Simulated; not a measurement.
**Ra (Im-3m, 1 atom in the cell): phonon inputs changed**

Wanted: the effect of changed and faulty phonon settings on Ra (Im-3m, 1 atom in the cell).

Method: DFT PBEsol, scalar-relativistic, plane waves, PAW.

This is a report of a sequence of runs, with most program output left out.

**1. Starting point**

The structure is cubic, space group Im-3m (No. 229). The conventional cell has a = 5.148 Å, b = 5.148 Å, c = 5.148 Å, α = 90.00°, β = 90.00°, γ = 90.00°. Ra has 8 Ra at 4.46 Å nearest.

Structure file:

```cif
data_structure
_symmetry_space_group_name_H-M 'Im-3m'
_symmetry_Int_Tables_number 229
_cell_length_a 5.1480
_cell_length_b 5.1480
_cell_length_c 5.1480
_cell_angle_alpha 90.000
_cell_angle_beta 90.000
_cell_angle_gamma 90.000
_cell_volume 136.43
loop_
_atom_site_label
_atom_site_type_symbol
_atom_site_symmetry_multiplicity
_atom_site_Wyckoff_symbol
_atom_site_fract_x
_atom_site_fract_y
_atom_site_fract_z
_atom_site_occupancy
Ra1 Ra 2 a 0.00000 0.00000 0.00000 1
```

**2. The dispersion**

Stability and thermal properties need the whole zone. Linear response on a 4×4×4 q mesh gives force constants as far as a supercell of that size would.

The input, input.yaml:

```yaml
crystal:
  lattice:
    - [-2.574, 2.574, 2.574]
    - [2.574, -2.574, 2.574]
    - [2.574, 2.574, -2.574]
  atoms:
    - { symbol: Ra, position: [0.0, 0.0, 0.0] }
kpoints:
  mp_grid: { grid: [12, 12, 12] }
hamiltonian:
  xc: pbesol
scf:
  occupations: { method: methfessel_paxton, width: 0.2 }
output:
  eigenvalues: true
phonons:
  method: dfpt
  qmesh: [4, 4, 4]
  temperatures: { t_max: 400, t_step: 50 }
  qpath:
    path:
      - [[0.0, 0.0, 0.0], [0.5, -0.5, 0.5], [0.0, 0.0, 0.5], [0.0, 0.0, 0.0], [0.25, 0.25, 0.25], [0.5, -0.5, 0.5]]
      - [[0.25, 0.25, 0.25], [0.0, 0.0, 0.5]]
    npoints: 10
```

Run with:

```
dft run input.yaml --threads 8 --pin off --max-ram 14336MiB --backend cpu --events-out ev --progress --plain --runs-dir out
```

It took 54 s on 8 threads of AMD EPYC 9R45, shared host; peak memory 5.4 GiB; 6.7 min of CPU time.

Numbers from this step:

| Item | Value |
| --- | --- |
| volume per atom | 68.22 Å³ |
| gap on the k-mesh | 0 eV |
| sum-rule residual before enforcement | 6.14e-5 eV/Å² |
| lowest frequency on the path | 0 cm⁻¹ |
| highest frequency on the path or at a solved wavevector | 58.44 cm⁻¹ |
| mean frequency | 39.2 cm⁻¹ |
| Debye temperature (second moment) | 77 K |
| logarithmic mean frequency | 36.4 cm⁻¹ |
| lowest mode on the q mesh (acoustic modes at Γ apart) | 11.06 cm⁻¹ |
| zero-point energy per atom | 7.3 meV |
| heat capacity at 300 K | 24.86 J/(mol atoms K) |
| vibrational entropy at 300 K | 68.54 J/(mol atoms K) |

Frequencies (cm⁻¹) solved at each irreducible wavevector; negative means imaginary. Frequencies by wavevector, by row:

| q in reciprocal lattice units | star | mode 1 | mode 2 | mode 3 |
| --- | --- | --- | --- | --- |
| 0 0 0 | 1 | 0 | 0 | 0 |
| 0 0 0.25 | 12 | 11.1 | 29.5 | 39 |
| 0 0 -0.5 | 6 | 15.2 | 43.1 | 58.4 |
| 0 0.25 0.25 | 24 | 26.7 | 42 | 53.9 |
| 0.25 0.25 0.25 | 2 | 42.2 | 42.2 | 42.2 |
| 0.25 0.25 -0.25 | 6 | 35 | 41.1 | 41.1 |
| 0.25 -0.5 -0.5 | 12 | 38.7 | 50.4 | 58.1 |
| -0.5 -0.5 -0.5 | 1 | 58.2 | 58.2 | 58.2 |

Symmetry leaves 8 wavevectors to solve. The lowest mode among them, the acoustic zeros apart, lies at q = (0, 0, 0.25) and is real, 11.1 cm⁻¹.

**3. Test: SCF threshold 1e-05 eV**

The change under test: SCF threshold 1e-05 eV. Left out, the threshold of a response run is 1e-10 eV or tighter, since second derivatives need a tighter ground state than energies do; the typed value is looser. Against the base run the input also has a 2×2×2 q mesh and a cap on SCF iterations.

Edit input.yaml of step 2 so:

```diff
@@ -13,2 +13,4 @@
   occupations: { method: methfessel_paxton, width: 0.2 }
+  max_iter: 60
+  convergence: { dr2_threshold: 1.0e-05 }
 output:
@@ -17,3 +19,3 @@
   method: dfpt
-  qmesh: [4, 4, 4]
+  qmesh: [2, 2, 2]
   temperatures: { t_max: 400, t_step: 50 }
```

It took 9.9 s on 8 threads; peak memory 2.1 GiB; 70 s of CPU time.

The run finished. A setting was moved off its sound value on purpose, so it serves as a test and not as the result.

The fault put into the input: an SCF threshold too loose for phonons.

**4. Test: a typed displacement of 0.03 Å**

The change under test: a typed displacement of 0.03 Å. A short step drowns in force noise and a long one picks up anharmonic terms. Against the base run the input also has finite displacements, to which this key belongs, in place of linear response, in a 2×2×2 supercell.

input.yaml, the sections that differ from step 3:

```yaml
scf:
  occupations: { method: methfessel_paxton, width: 0.2 }
phonons:
  method: fd
  supercell: [2, 2, 2]
  temperatures: { t_max: 400, t_step: 50 }
  qpath:
    path:
      - [[0.0, 0.0, 0.0], [0.5, -0.5, 0.5], [0.0, 0.0, 0.5], [0.0, 0.0, 0.0], [0.25, 0.25, 0.25], [0.5, -0.5, 0.5]]
      - [[0.25, 0.25, 0.25], [0.0, 0.0, 0.5]]
    npoints: 10
  amplitude: 0.03
# crystal, kpoints, hamiltonian, output: as in step 3
```

Elapsed: 11 s, on 8 threads; peak memory 5 GiB.

This step gave:

- atoms in the supercell: 8
- sum-rule residual before enforcement: 7.59e-6 eV/Å²
- highest frequency on the path or at a solved wavevector: 58.4 cm⁻¹
- mean frequency: 40.3 cm⁻¹
- Debye temperature (second moment): 79 K
- logarithmic mean frequency: 37.6 cm⁻¹
- zero-point energy per atom: 7.5 meV
- heat capacity at 300 K: 24.85 J/(mol atoms K)
- vibrational entropy at 300 K: 67.72 J/(mol atoms K)

With no gap, or one that is small against the smearing, the frequencies hang on the k mesh and the smearing, most of all near Kohn anomalies.

**5. Test: shifted k mesh**

The change under test: shifted k mesh. A shifted mesh samples other points and can lower the symmetry. Against the base run the input also has a 2×2×2 q mesh.

input.yaml, the sections that differ from step 4:

```yaml
kpoints:
  mp_grid: { grid: [12, 12, 12], shift: [0.5, 0.5, 0.5] }
phonons:
  method: dfpt
  qmesh: [2, 2, 2]
  temperatures: { t_max: 400, t_step: 50 }
  qpath:
    path:
      - [[0.0, 0.0, 0.0], [0.5, -0.5, 0.5], [0.0, 0.0, 0.5], [0.0, 0.0, 0.0], [0.25, 0.25, 0.25], [0.5, -0.5, 0.5]]
      - [[0.25, 0.25, 0.25], [0.0, 0.0, 0.5]]
    npoints: 10
# crystal, hamiltonian, scf, output: as in step 4
```

Run time: 9.3 s. Hardware: 8 threads; peak memory 2.1 GiB; 65 s of CPU time.

Numbers from this step:

* sum-rule residual before enforcement: 5.90e-5 eV/Å²
* highest frequency on the path or at a solved wavevector: 58.44 cm⁻¹
* mean frequency: 40.2 cm⁻¹
* logarithmic mean frequency: 37.4 cm⁻¹
* lowest mode on the q mesh (acoustic modes at Γ apart): 14.2 cm⁻¹
* zero-point energy per atom: 7.48 meV
* vibrational entropy at 300 K: 67.85 J/(mol atoms K)

Frequencies (cm⁻¹) solved at each irreducible wavevector; negative means imaginary. Frequencies by wavevector, by row:

| q in reciprocal lattice units | star | mode 1 | mode 2 | mode 3 |
| --- | --- | --- | --- | --- |
| 0 0 0 | 1 | 0 | 0 | 0 |
| 0 0 -0.5 | 6 | 14.2 | 43.2 | 58.4 |
| -0.5 -0.5 -0.5 | 1 | 58.4 | 58.4 | 58.4 |

With shifted k mesh the modes at the wavevectors that both meshes hold move by up to 1.0 cm⁻¹.

**6. Summary of results**

```yaml
highest_frequency_base_4x4x4: 58.4 cm⁻¹
highest_frequency_a_typed_displacement_of_0p03_a_2x2x2: 58.4 cm⁻¹
highest_frequency_shifted_k_mesh_2x2x2: 58.4 cm⁻¹
```

**Reading.** Of the tests that ran, the largest move (1.0 cm⁻¹) comes with shifted k mesh. With SCF threshold 1e-05 eV the modes at the wavevectors that both meshes hold move by less than 0.1 cm⁻¹, so here the doubtful setting does no harm at these points. With shifted k mesh the modes at the wavevectors that both meshes hold move by up to 1.0 cm⁻¹. The volume was held at that of the database entry and not relaxed, so the modes belong to a cell under -0.38 GPa at this level. With no gap, or one that is small against the smearing, the frequencies hang on the k mesh and the smearing, most of all near Kohn anomalies. Spin-orbit coupling is left out, which can matter for the heavy elements here. These are harmonic frequencies at zero temperature: anharmonic shifts, linewidths and thermal expansion are left out.

[Logs are printed without paths, hosts, clocks, repeated set-up lines and the standing remarks that a program may print on its own settings, such as how far it seeks lower states.]

[Hosts, paths, dates, database ids (printed as entryN), source tags and the programs' standing remarks are cut or masked in the printed files.]
